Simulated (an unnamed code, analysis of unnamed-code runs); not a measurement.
# Charge state −1 of Cl_i (4-fold void) in Li2ZnCl4 (Fd-3m)

Aim: the structure, spin and electronic states of Cl_i (4-fold void) in Li2ZnCl4 (Fd-3m) with charge −1. The model is a cell of 56 host atoms with 1 Cl put in.

Main program and level: unnamed code; plane-wave PAW DFT, PBEsol; relaxation and single points of a defect supercell at fixed charge in a uniform background.

### Step 1. The structure

The cell holds 57 atoms: 16 Li, 8 Zn and 33 Cl. Its edges and angles: a = 10.232 Å, b = 10.232 Å, c = 10.232 Å, α = 90.0°, β = 90.0°, γ = 90.0°. It derives from Li2ZnCl4 (space group Fd-3m). Nearest the centre at fractional (0.125, 0.409, 0.341): Cl57 at 0.00 Å, Zn21 at 2.27 Å, Zn18 at 2.27 Å, Cl49 at 2.27 Å, Cl46 at 2.27 Å, Cl31 at 2.64 Å, Cl33 at 2.64 Å, Cl41 at 2.96 Å. The cell carries charge −1.

Known beforehand: the electronic dielectric constant, 3.24, and the static one, 8.04, from a response run on this crystal (DFPT, PBEsol) at that run's own cell.

The cell's shortest repeat is 10.2 Å.

### Step 2. Relaxation, PBEsol

Random displacements of about 0.05 Å break the site symmetry at the start, so that the relaxation can reach a distorted minimum if there is one. Forces are taken at the zone centre alone. The cell holds 1 electron more than the neutral one, with a uniform background that keeps it neutral on the whole.

The input, qm1.relax_smeared/input.yaml:

```yaml
crystal:
  lattice:
    - [10.23227833, 0.0, 0.0]
    - [0.0, 10.23227833, 0.0]
    - [0.0, 0.0, 10.23227833]
  atoms:
    - { symbol: Li, position: [0.375, 0.375, 0.625] }
    - { symbol: Li, position: [0.375, 0.875, 0.125] }
    - { symbol: Li, position: [0.875, 0.375, 0.125] }
    - { symbol: Li, position: [0.875, 0.875, 0.625] }
    - { symbol: Li, position: [0.375, 0.125, 0.875] }
    - { symbol: Li, position: [0.375, 0.625, 0.375] }
    - { symbol: Li, position: [0.875, 0.125, 0.375] }
    - { symbol: Li, position: [0.875, 0.625, 0.875] }
    - { symbol: Li, position: [0.125, 0.125, 0.625] }
    - { symbol: Li, position: [0.125, 0.625, 0.125] }
    - { symbol: Li, position: [0.625, 0.125, 0.125] }
    - { symbol: Li, position: [0.625, 0.625, 0.625] }
    - { symbol: Li, position: [0.125, 0.375, 0.875] }
    - { symbol: Li, position: [0.125, 0.875, 0.375] }
    - { symbol: Li, position: [0.625, 0.375, 0.375] }
    - { symbol: Li, position: [0.625, 0.875, 0.875] }
    - { symbol: Zn, position: [0.0, 0.0, 0.0] }
    - { symbol: Zn, position: [0.0, 0.5, 0.5] }
    - { symbol: Zn, position: [0.5, 0.0, 0.5] }
    - { symbol: Zn, position: [0.5, 0.5, 0.0] }
    - { symbol: Zn, position: [0.25, 0.25, 0.25] }
    - { symbol: Zn, position: [0.25, 0.75, 0.75] }
    - { symbol: Zn, position: [0.75, 0.25, 0.75] }
    - { symbol: Zn, position: [0.75, 0.75, 0.25] }
    - { symbol: Cl, position: [0.37837204, 0.12162796, 0.12162796] }
    - { symbol: Cl, position: [0.37837204, 0.62162796, 0.62162796] }
    - { symbol: Cl, position: [0.87837204, 0.12162796, 0.62162796] }
    - { symbol: Cl, position: [0.87837204, 0.62162796, 0.12162796] }
    - { symbol: Cl, position: [0.37162796, 0.37162796, 0.87162796] }
    - { symbol: Cl, position: [0.37162796, 0.87162796, 0.37162796] }
    - { symbol: Cl, position: [0.87162796, 0.37162796, 0.37162796] }
    - { symbol: Cl, position: [0.87162796, 0.87162796, 0.87162796] }
    - { symbol: Cl, position: [0.37837204, 0.37837204, 0.37837204] }
    - { symbol: Cl, position: [0.37837204, 0.87837204, 0.87837204] }
    - { symbol: Cl, position: [0.87837204, 0.37837204, 0.87837204] }
    - { symbol: Cl, position: [0.87837204, 0.87837204, 0.37837204] }
    - { symbol: Cl, position: [0.37162796, 0.12837204, 0.62837204] }
    - { symbol: Cl, position: [0.37162796, 0.62837204, 0.12837204] }
    - { symbol: Cl, position: [0.87162796, 0.12837204, 0.12837204] }
    - { symbol: Cl, position: [0.87162796, 0.62837204, 0.62837204] }
    - { symbol: Cl, position: [0.12837204, 0.37162796, 0.62837204] }
    - { symbol: Cl, position: [0.12837204, 0.87162796, 0.12837204] }
    - { symbol: Cl, position: [0.62837204, 0.37162796, 0.12837204] }
    - { symbol: Cl, position: [0.62837204, 0.87162796, 0.62837204] }
    - { symbol: Cl, position: [0.12837204, 0.12837204, 0.87162796] }
    - { symbol: Cl, position: [0.12837204, 0.62837204, 0.37162796] }
    - { symbol: Cl, position: [0.62837204, 0.12837204, 0.37162796] }
    - { symbol: Cl, position: [0.62837204, 0.62837204, 0.87162796] }
    - { symbol: Cl, position: [0.12162796, 0.37837204, 0.12162796] }
    - { symbol: Cl, position: [0.12162796, 0.87837204, 0.62162796] }
    - { symbol: Cl, position: [0.62162796, 0.37837204, 0.62162796] }
    - { symbol: Cl, position: [0.62162796, 0.87837204, 0.12162796] }
    - { symbol: Cl, position: [0.12162796, 0.12162796, 0.37837204] }
    - { symbol: Cl, position: [0.12162796, 0.62162796, 0.87837204] }
    - { symbol: Cl, position: [0.62162796, 0.12162796, 0.87837204] }
    - { symbol: Cl, position: [0.62162796, 0.62162796, 0.37837204] }
    - { symbol: Cl, position: [0.125, 0.408707, 0.341293] }
  host:
    repeats: [1, 1, 1]
    atoms:
      - { symbol: Li, position: [0.375, 0.375, 0.625] }
      - { symbol: Li, position: [0.375, 0.875, 0.125] }
      # ... 54 more atoms of the perfect host
total_charge: -1
basis:
  ecutwfc: 420
  xc_grid: 2
hamiltonian:
  xc: pbesol
  pseudopotentials: { kind: paw, paw: { folder: soft_1 }, xc_functional: pbe }
kpoints:
  mp_grid: { grid: [1, 1, 1] }
scf:
  occupations: { method: fermi_dirac, width: 0.01 }
  max_iter: 60
output:
  forces: true
  charged_corrections:
    epsilon: 3.24
    static_epsilon: 8.04
    defect_position: [0.125, 0.408707, 0.341293]
relax:
  f_tol: 0.01
  max_steps: 80
  random_displacement: { amplitude: 0.05, seed: 9139 }
checkpoint:
  write: "../qm1.relax_smeared.run"
  compress: false
  write_wavefunctions: true
  write_every: 100000
```

The run is started by

```bash
$ dft run input.yaml --threads 4 --pin off --max-ram 7536MiB --backend cpu --events-out ev --progress --plain --runs-dir out
```

Numbers of over 12 decimals in the logs are rounded to 6 here.

What it wrote:

```text
[... repeated set-up lines and file paths are left out, and long positions are rounded to six places ...]
Engine: dft, aarch64-unknown-linux-gnu
Pseudopotentials: kind: paw
Pseudopotential: Li, paw, valence charge 3, recommended cutoff 420 eV (normal), soft_1/Li.paw
Pseudopotential: Zn, paw, valence charge 12, recommended cutoff 420 eV (normal), soft_1/Zn.paw
Pseudopotential: Cl, paw, valence charge 7, recommended cutoff 420 eV (normal), soft_1/Cl.paw
Functional definition: PBEsol
  exchange = pbesol_x
  correlation = pbesol_c
Crystal: 57 atoms, lattice volume = 1071.315 Å³
Basis set: ecut = 420 eV, 20863 PW (Γ), exchange–correlation on 144×144×144 points (8 copies of the dense FFT grid, shifted against one another)
Bands: 245, of which v1, the nominal top of the filled ones, is band 188 counted from 1 (187 counted from 0)
Symmetry: 1 space group operations
k-points: 1
Non-local potential: Li, projectors of the file, l = 0: 3, l = 1: 2, l = 2: 1
Non-local potential: Zn, projectors of the file, l = 0: 2, l = 1: 2, l = 2: 3, l = 3: 1
Non-local potential: Cl, projectors of the file, l = 0: 2, l = 1: 2, l = 2: 1
PAW form: soft (Blöchl's): semilocal exchange-correlation on the pseudo side does not see the compensation charge
PAW frozen core: Zn, regenerated for the run's functional, and the local potential with it (the file was generated under x = pbe(κ = 0.804, μ = 0.219515), c = pbe(β = 0.066725))
PAW frozen core: Cl, regenerated for the run's functional, and the local potential with it (the file was generated under x = pbe(κ = 0.804, μ = 0.219515), c = pbe(β = 0.066725))
PAW one-centre angular grid: Li, 110 points (default); XC on 64 Gauss nodes
PAW one-centre angular grid: Zn, 590 points (default); XC on 64 Gauss nodes
PAW one-centre angular grid: Cl, 110 points (default); XC on 64 Gauss nodes
Initial density: superposition of atomic densities (chi_scale 0.1, normalization cell, long waves kept (reshape's long-wave potential 0.23 eV rms))
Initial wavefunctions: pseudopotential atomic-orbital guess
Functional: x = pbesol(κ = 0.804, μ = 0.123457), c = pbesol(β = 0.046)
SCF iter   1: F=—  HF=-64591.387619 eV  |F-HF|=—  |Δ(HF+E_count)|=         —  Δρ=7.93e-2  dr2=4.24e1  ethr=3.10e-3  ⟨swp⟩=8.0  Hψ=1319  notcnv=0  defer=41
preconditioner: auto → Resta (q_TF=auto, 2.291 Å⁻¹)  ε∞=3.4  [insulator: Δε(μ)=0.629 eV  Ē_g=13.523 eV  σ=0.010 eV  W_gap=1.00  n_scr=202 (ndim 8)  ℏωp=21.0 eV  f_vac=0.000  D(μ)=0.00/eV (n_scr^D=0)  ε∞_Penn≈3.4]
SCF iter   2: F=—  HF=-64577.680036 eV  |F-HF|=—  |Δ(HF+E_count)|=    1.37e1  Δρ=1.35e-2  dr2=2.07e0  ethr=3.10e-3  ⟨swp⟩=4.0  Hψ=574  notcnv=0  defer=49
SCF iter   3: F=—  HF=-64576.191936 eV  |F-HF|=—  |Δ(HF+E_count)|=    1.49e0  Δρ=1.08e-2  dr2=1.26e0  ethr=5.51e-4  ⟨swp⟩=2.0  Hψ=343  notcnv=0  defer=49
SCF iter   4: F=—  HF=-64576.078786 eV  |F-HF|=—  |Δ(HF+E_count)|=   1.13e-1  Δρ=5.62e-3  dr2=2.04e-1  ethr=3.35e-4  ⟨swp⟩=3.0  Hψ=437  notcnv=0  defer=49
SCF iter   5: F=—  HF=-64576.152245 eV  |F-HF|=—  |Δ(HF+E_count)|=   7.35e-2  Δρ=1.59e-3  dr2=3.39e-2  ethr=5.44e-5  ⟨swp⟩=3.0  Hψ=351  notcnv=0  defer=49
SCF iter   6: F=—  HF=-64576.145839 eV  |F-HF|=—  |Δ(HF+E_count)|=   6.41e-3  Δρ=1.03e-3  dr2=6.27e-3  ethr=9.02e-6  ⟨swp⟩=3.0  Hψ=469  notcnv=0  defer=49
SCF iter   7: F=—  HF=-64576.145542 eV  |F-HF|=—  |Δ(HF+E_count)|=   2.98e-4  Δρ=4.17e-4  dr2=1.09e-3  ethr=1.67e-6  ⟨swp⟩=2.0  Hψ=343  notcnv=0  defer=49
SCF iter   8: F=—  HF=-64576.147842 eV  |F-HF|=—  |Δ(HF+E_count)|=   2.30e-3  Δρ=1.55e-4  dr2=1.44e-4  ethr=2.90e-7  ⟨swp⟩=2.0  Hψ=343  notcnv=0  defer=49
SCF iter   9: F=—  HF=-64576.147882 eV  |F-HF|=—  |Δ(HF+E_count)|=   3.99e-5  Δρ=4.95e-5  dr2=1.51e-5  ethr=3.82e-8  ⟨swp⟩=2.0  Hψ=335  notcnv=0  defer=49
SCF iter  10: F=-64576.147889 eV  HF=-64576.147889 eV  |F-HF|=2.59e-7  |Δ(HF+E_count)|=   6.91e-6  Δρ=1.00e-5  dr2=7.10e-7  ethr=6.65e-10  ⟨swp⟩=5.0  Hψ=752  notcnv=0
SCF 1 converged in 10 iterations: F = -64576.147889 eV  dr2 = 7.10e-7
  greatest PAW one-centre occupation: 1.000 electrons in one spin orbital (limit 2), on the Li atom at site 11 (counted from 0), in its partial waves of l = 0
relax step   1: F+E_penalty+E_count = -64576.14788905 eV  Δ(F+E_penalty+E_count) = +0.000e0 eV  max|allowed force component| = 6.971e0 eV/Å  Δτ_max = 0.0000 Å  (10 SCF iters, dr2 threshold 2.50e-6 eV, accepted)
[... the SCF cycles and remarks between the steps are left out from here to the last step ...]
relax step   2: F+E_penalty+E_count = -64579.26474376 eV  Δ(F+E_penalty+E_count) = -3.117e0 eV  max|allowed force component| = 3.557e0 eV/Å  Δτ_max = 0.1947 Å  (6 SCF iters, dr2 threshold 1.00e-4 eV, accepted)
relax step   3: F+E_penalty+E_count = -64580.71164985 eV  Δ(F+E_penalty+E_count) = -1.447e0 eV  max|allowed force component| = 8.704e-1 eV/Å  Δτ_max = 0.1956 Å  (6 SCF iters, dr2 threshold 1.00e-4 eV, accepted)
relax step   4: F+E_penalty+E_count = -64581.01868253 eV  Δ(F+E_penalty+E_count) = -3.070e-1 eV  max|allowed force component| = 2.067e-1 eV/Å  Δτ_max = 0.1457 Å  (6 SCF iters, dr2 threshold 4.73e-5 eV, accepted)
relax step   5: F+E_penalty+E_count = -64581.09262843 eV  Δ(F+E_penalty+E_count) = -7.395e-2 eV  max|allowed force component| = 1.621e-1 eV/Å  Δτ_max = 0.1371 Å  (7 SCF iters, dr2 threshold 2.67e-6 eV, accepted)
relax step   6: F+E_penalty+E_count = -64581.16506034 eV  Δ(F+E_penalty+E_count) = -7.243e-2 eV  max|allowed force component| = 9.716e-2 eV/Å  Δτ_max = 0.1950 Å  (7 SCF iters, dr2 threshold 1.64e-6 eV, accepted)
relax step   7: F+E_penalty+E_count = -64581.17623914 eV  Δ(F+E_penalty+E_count) = -1.118e-2 eV  max|allowed force component| = 9.176e-2 eV/Å  Δτ_max = 0.0945 Å  (6 SCF iters, dr2 threshold 3.39e-6 eV, accepted)
relax step   8: F+E_penalty+E_count = -64581.22118523 eV  Δ(F+E_penalty+E_count) = -4.495e-2 eV  max|allowed force component| = 8.124e-2 eV/Å  Δτ_max = 0.2000 Å  (7 SCF iters, dr2 threshold 3.03e-6 eV, accepted)
relax step   9: F+E_penalty+E_count = -64581.22536098 eV  Δ(F+E_penalty+E_count) = -4.176e-3 eV  max|allowed force component| = 1.401e-1 eV/Å  Δτ_max = 0.1854 Å  (7 SCF iters, dr2 threshold 5.17e-6 eV, accepted)
relax step  10: F+E_penalty+E_count = -64581.23148231 eV  Δ(F+E_penalty+E_count) = -6.121e-3 eV  max|allowed force component| = 6.142e-2 eV/Å  Δτ_max = 0.0390 Å  (5 SCF iters, dr2 threshold 1.54e-5 eV, accepted)
relax step  11: F+E_penalty+E_count = -64581.23555695 eV  Δ(F+E_penalty+E_count) = -4.075e-3 eV  max|allowed force component| = 3.923e-2 eV/Å  Δτ_max = 0.0541 Å  (6 SCF iters, dr2 threshold 7.25e-7 eV, accepted)
relax step  12: F+E_penalty+E_count = -64581.23537261 eV  Δ(F+E_penalty+E_count) = +1.843e-4 eV  max|allowed force component| = 5.025e-2 eV/Å  Δτ_max = 0.1361 Å  (7 SCF iters, dr2 threshold 2.96e-7 eV, rejected (line search))
relax step  13: F+E_penalty+E_count = -64581.23555697 eV  Δ(F+E_penalty+E_count) = -2.171e-8 eV  max|allowed force component| = 3.924e-2 eV/Å  Δτ_max = 0.0000 Å  (8 SCF iters, accepted)
relax step  14: F+E_penalty+E_count = -64581.23559121 eV  Δ(F+E_penalty+E_count) = -3.424e-5 eV  max|allowed force component| = 4.942e-2 eV/Å  Δτ_max = 0.1340 Å  (7 SCF iters, dr2 threshold 6.28e-7 eV, accepted)
relax step  15: F+E_penalty+E_count = -64581.23880268 eV  Δ(F+E_penalty+E_count) = -3.211e-3 eV  max|allowed force component| = 2.655e-2 eV/Å  Δτ_max = 0.0803 Å  (6 SCF iters, dr2 threshold 2.44e-6 eV, accepted)
relax step  16: F+E_penalty+E_count = -64581.24036631 eV  Δ(F+E_penalty+E_count) = -1.564e-3 eV  max|allowed force component| = 1.294e-2 eV/Å  Δτ_max = 0.0341 Å  (6 SCF iters, dr2 threshold 2.03e-7 eV, accepted)
relax step  17: F+E_penalty+E_count = -64581.24062769 eV  Δ(F+E_penalty+E_count) = -2.614e-4 eV  max|allowed force component| = 7.206e-3 eV/Å  Δτ_max = 0.0191 Å  (6 SCF iters, accepted)
SCF iter   1: F=—  HF=-64581.239354 eV  |F-HF|=—  |Δ(HF+E_count)|=         —  Δρ=2.63e-4  dr2=4.41e-4  ethr=1.85e-6  ⟨swp⟩=6.0  Hψ=673  notcnv=0  defer=49
SCF iter   2: F=—  HF=-64581.239333 eV  |F-HF|=—  |Δ(HF+E_count)|=   2.11e-5  Δρ=1.38e-4  dr2=1.17e-4  ethr=1.17e-7  ⟨swp⟩=2.0  Hψ=421  notcnv=0  defer=49
SCF iter   3: F=—  HF=-64581.239364 eV  |F-HF|=—  |Δ(HF+E_count)|=   3.06e-5  Δρ=1.78e-5  dr2=3.57e-6  ethr=3.10e-8  ⟨swp⟩=2.0  Hψ=384  notcnv=0  defer=49
SCF iter   4: F=—  HF=-64581.240690 eV  |F-HF|=—  |Δ(HF+E_count)|=   1.33e-3  Δρ=1.63e-5  dr2=1.67e-6  ethr=9.50e-10  ⟨swp⟩=2.0  Hψ=384  notcnv=0  defer=49
SCF iter   5: F=—  HF=-64581.240690 eV  |F-HF|=—  |Δ(HF+E_count)|=   5.66e-7  Δρ=4.29e-6  dr2=1.59e-7  ethr=4.44e-10  ⟨swp⟩=2.0  Hψ=335  notcnv=0  defer=49
SCF iter   6: F=-64581.240690 eV  HF=-64581.240690 eV  |F-HF|=1.47e-8  |Δ(HF+E_count)|=   4.26e-8  Δρ=1.34e-6  dr2=2.01e-8  ethr=2.66e-11  ⟨swp⟩=4.0  Hψ=765  notcnv=0
SCF 18 converged in 6 iterations: F = -64581.240690 eV  dr2 = 2.01e-8
relax step  18: F+E_penalty+E_count = -64581.24068983 eV  Δ(F+E_penalty+E_count) = -6.215e-5 eV  max|allowed force component| = 4.199e-3 eV/Å  Δτ_max = 0.0117 Å  (6 SCF iters, accepted)
NSCF: frozen V_eff on 1 k-points
the band table was solved once a step of the walk had ended and its energy, with any forces and stress, was formed, with the checks that follow a solve (1223 applications of the Hamiltonian). They found nothing against the state; [...]
SCF converged after 6 iterations
Free energy (F): -64581.240690 eV
Harris-Foulkes:  -64581.240690 eV  (|F-HF|=1.47e-8)
Internal energy: -64581.240690 eV  (E = F + TS)
E sigma→0 (E₀):  -64581.240690 eV
Fermi energy:    4.999976 eV
--- Per-component energies (eV) ---
  E_band       = -2049.975833
  E_kinetic    = 6507.091396
  E_local      = -28276.565214  (includes V_loc(G=0)·N_el)
  E_nonlocal   = 7330.683126
  E_hartree    = 10293.461508
  E_xc         = -4289.353656
  E_vxc        = -4444.287780  (∫ρ·V_xc dr)
  E_paw        = -36435.063873  (= ΣΔE_a)
  E_vpaw       = -3753.826826  (= ΣTr[D̂ρ^β])
  E_aug_tail   = 0.005687  (compensation charges beyond the density's cutoff)
  E_ewald      = -19720.466774
  E_core_change = 8.967109  (= ΣΔE_core)
  E_smearing   = -0.000000  (= −TS)
  E_closure    = 0.000000  (closes the sum)
  E_deformation_potential = -10.966076  (in the stress; not in F)
  Σ components = -64581.240690   (vs F -64581.240690, Δ=0.00e0)
--- Forces (eV/Å), atoms counted from 1 ---
  atom   1  Li    -0.00035547     0.00047994     0.00004397
  atom   2  Li     0.00009672    -0.00052395    -0.00007401
  [... 7 atoms left out ...]
  atom  10  Li     0.00086893    -0.00113112    -0.00035192
  [... 7 atoms left out ...]
  atom  18  Zn    -0.00135813     0.00170228     0.00238639
  [... 2 atoms left out ...]
  atom  21  Zn     0.00269117    -0.00159807    -0.00055924
  [... 9 atoms left out ...]
  atom  31  Cl     0.00121142     0.00294259    -0.00135176
  [... 1 atom left out ...]
  atom  33  Cl    -0.00132498    -0.00075837    -0.00157088
  [... 7 atoms left out ...]
  atom  41  Cl     0.00061585    -0.00067573     0.00011381
  [... 4 atoms left out ...]
  atom  46  Cl    -0.00203532    -0.00111664     0.00022247
  [... 2 atoms left out ...]
  atom  49  Cl     0.00250363     0.00268552    -0.00216710
  [... 3 atoms left out ...]
  atom  53  Cl     0.00012414    -0.00210047     0.00009418
  [... 3 atoms left out ...]
  atom  57  Cl    -0.00086505     0.00181965    -0.00419862
  max |Σ_I F_I| component: 4.96e-5 eV/Å
--- Charged-cell corrections in eV (Makov–Payne, q = -1.000 e, ε = 8.040) ---
  F (periodic)     = -64581.240690  (uncorrected; the corrections below are reported, never added to it)
  E_corr1          = +0.248312  (monopole, q²α_M/2εL)
  F Makov-Payne    = -64580.992378  (F + E_corr1; no measured alignment; for a localised charge, not one spread in a band: unchecked)
  no potential alignment in this run, which stands beside a crystal: run the host's input off dft write-host-input, and read the two finished runs by dft place-levels (neither reads a slab, a wire or a sheet, whose cell leaves a vacuum)
--- Band table (eV) ---
  k-point 0: bands = ["-40.6715", "-40.6418", "-40.6196", "-40.5938", [... 237 left out ...] "12.1281", "12.1872", "12.1935", "12.2355"]
--- Relaxed structure (18 steps of the walk, 17 accepted, 0 SCFs on fresh bases) ---
  F+E_penalty+E_count = -64581.24068983 eV   max|allowed force component| = 4.199e-3 eV/Å
  atoms:
    - { symbol: Li, position: [0.376213, 0.371755, 0.619832] }
    - { symbol: Li, position: [0.375633, 0.872712, 0.125363] }
    [... 7 atoms left out ...]
    - { symbol: Li, position: [0.119255, 0.629894, 0.167516] }
    [... 7 atoms left out ...]
    - { symbol: Zn, position: [0.001488, 0.499740, 0.488017] }
    [... 2 atoms left out ...]
    - { symbol: Zn, position: [0.246231, 0.255295, 0.241396] }
    [... 9 atoms left out ...]
    - { symbol: Cl, position: [0.832226, 0.361668, 0.399192] }
    [... 1 atom left out ...]
    - { symbol: Cl, position: [0.385953, 0.374611, 0.377389] }
    [... 7 atoms left out ...]
    - { symbol: Cl, position: [0.131150, 0.370648, 0.623573] }
    [... 4 atoms left out ...]
    - { symbol: Cl, position: [0.137913, 0.679604, 0.403040] }
    [... 2 atoms left out ...]
    - { symbol: Cl, position: [0.138797, 0.315051, 0.052198] }
    [... 3 atoms left out ...]
    - { symbol: Cl, position: [0.120912, 0.122133, 0.378217] }
    [... 3 atoms left out ...]
    - { symbol: Cl, position: [0.091239, 0.426044, 0.295946] }
```

Run time: 81 s. Hardware: 4 threads of Arm Neoverse V2, shared host; peak memory 1.1 GiB.

Relaxation path:

```
step  energy less that of the first step (eV)  largest force component (eV/Å)
   1                                   0.0000                          6.9706
   2                                  -3.1169                          3.5568
   3                                  -4.5638                          0.8704
   4                                  -4.8708                          0.2067
   5                                  -4.9447                          0.1621
   6                                  -5.0172                          0.0972
   7                                  -5.0284                          0.0918
   8                                  -5.0733                          0.0812
   9                                  -5.0775                          0.1401
  10                                  -5.0836                          0.0614
  11                                  -5.0877                          0.0392
  12                                  -5.0875                          0.0502
  13                                  -5.0877                          0.0392
  14                                  -5.0877                          0.0494
  15                                  -5.0909                          0.0266
  16                                  -5.0925                          0.0129
  17                                  -5.0927                          0.0072
  18                                  -5.0928                          0.0042
```

Relaxation step 12 was tried and not accepted.

The atoms that moved most (Å, from the sites as typed, ahead of the random displacement, the mean shift of all atoms taken out):

```
atom      dx      dy      dz  length
Cl49   0.175  -0.644  -0.710   0.974
Cl46   0.097   0.528   0.322   0.626
Cl57  -0.346   0.181  -0.463   0.606
Cl31  -0.404  -0.098   0.283   0.503
 Li3   0.384  -0.097   0.216   0.451
Li10  -0.059   0.054   0.436   0.443
Li13   0.077   0.222  -0.280   0.366
Cl45   0.026  -0.296  -0.200   0.358
```

The largest force component ends at 0.0042 eV/Å, within the tolerance of 0.01 eV/Å. The energy fell by 5.09 eV, counted from the randomly displaced start.

Neighbours of Cl57 at the end:

```
atom  distance (Å)
Zn18         2.297
Zn21         2.425
 Li3         2.466
Li10         2.482
Cl49         2.783
Cl46         2.857
Cl31         2.928
Cl33         3.173
```

[end of part 1 of 3]

[Logs are printed without paths, hosts, clocks, repeated set-up lines and the standing remarks that a program may print on its own settings, such as how far it seeks lower states.]

[Hosts, paths, dates, database ids (printed as entryN), source tags and the programs' standing remarks are cut or masked in the printed files.]

[A defect's name tells the site on which it was built; relaxed atoms can leave that site.]

[For some hosts the program warned that the k-mesh of the response run may be too coarse for force constants and the static dielectric constant; such warnings are not shown here.]
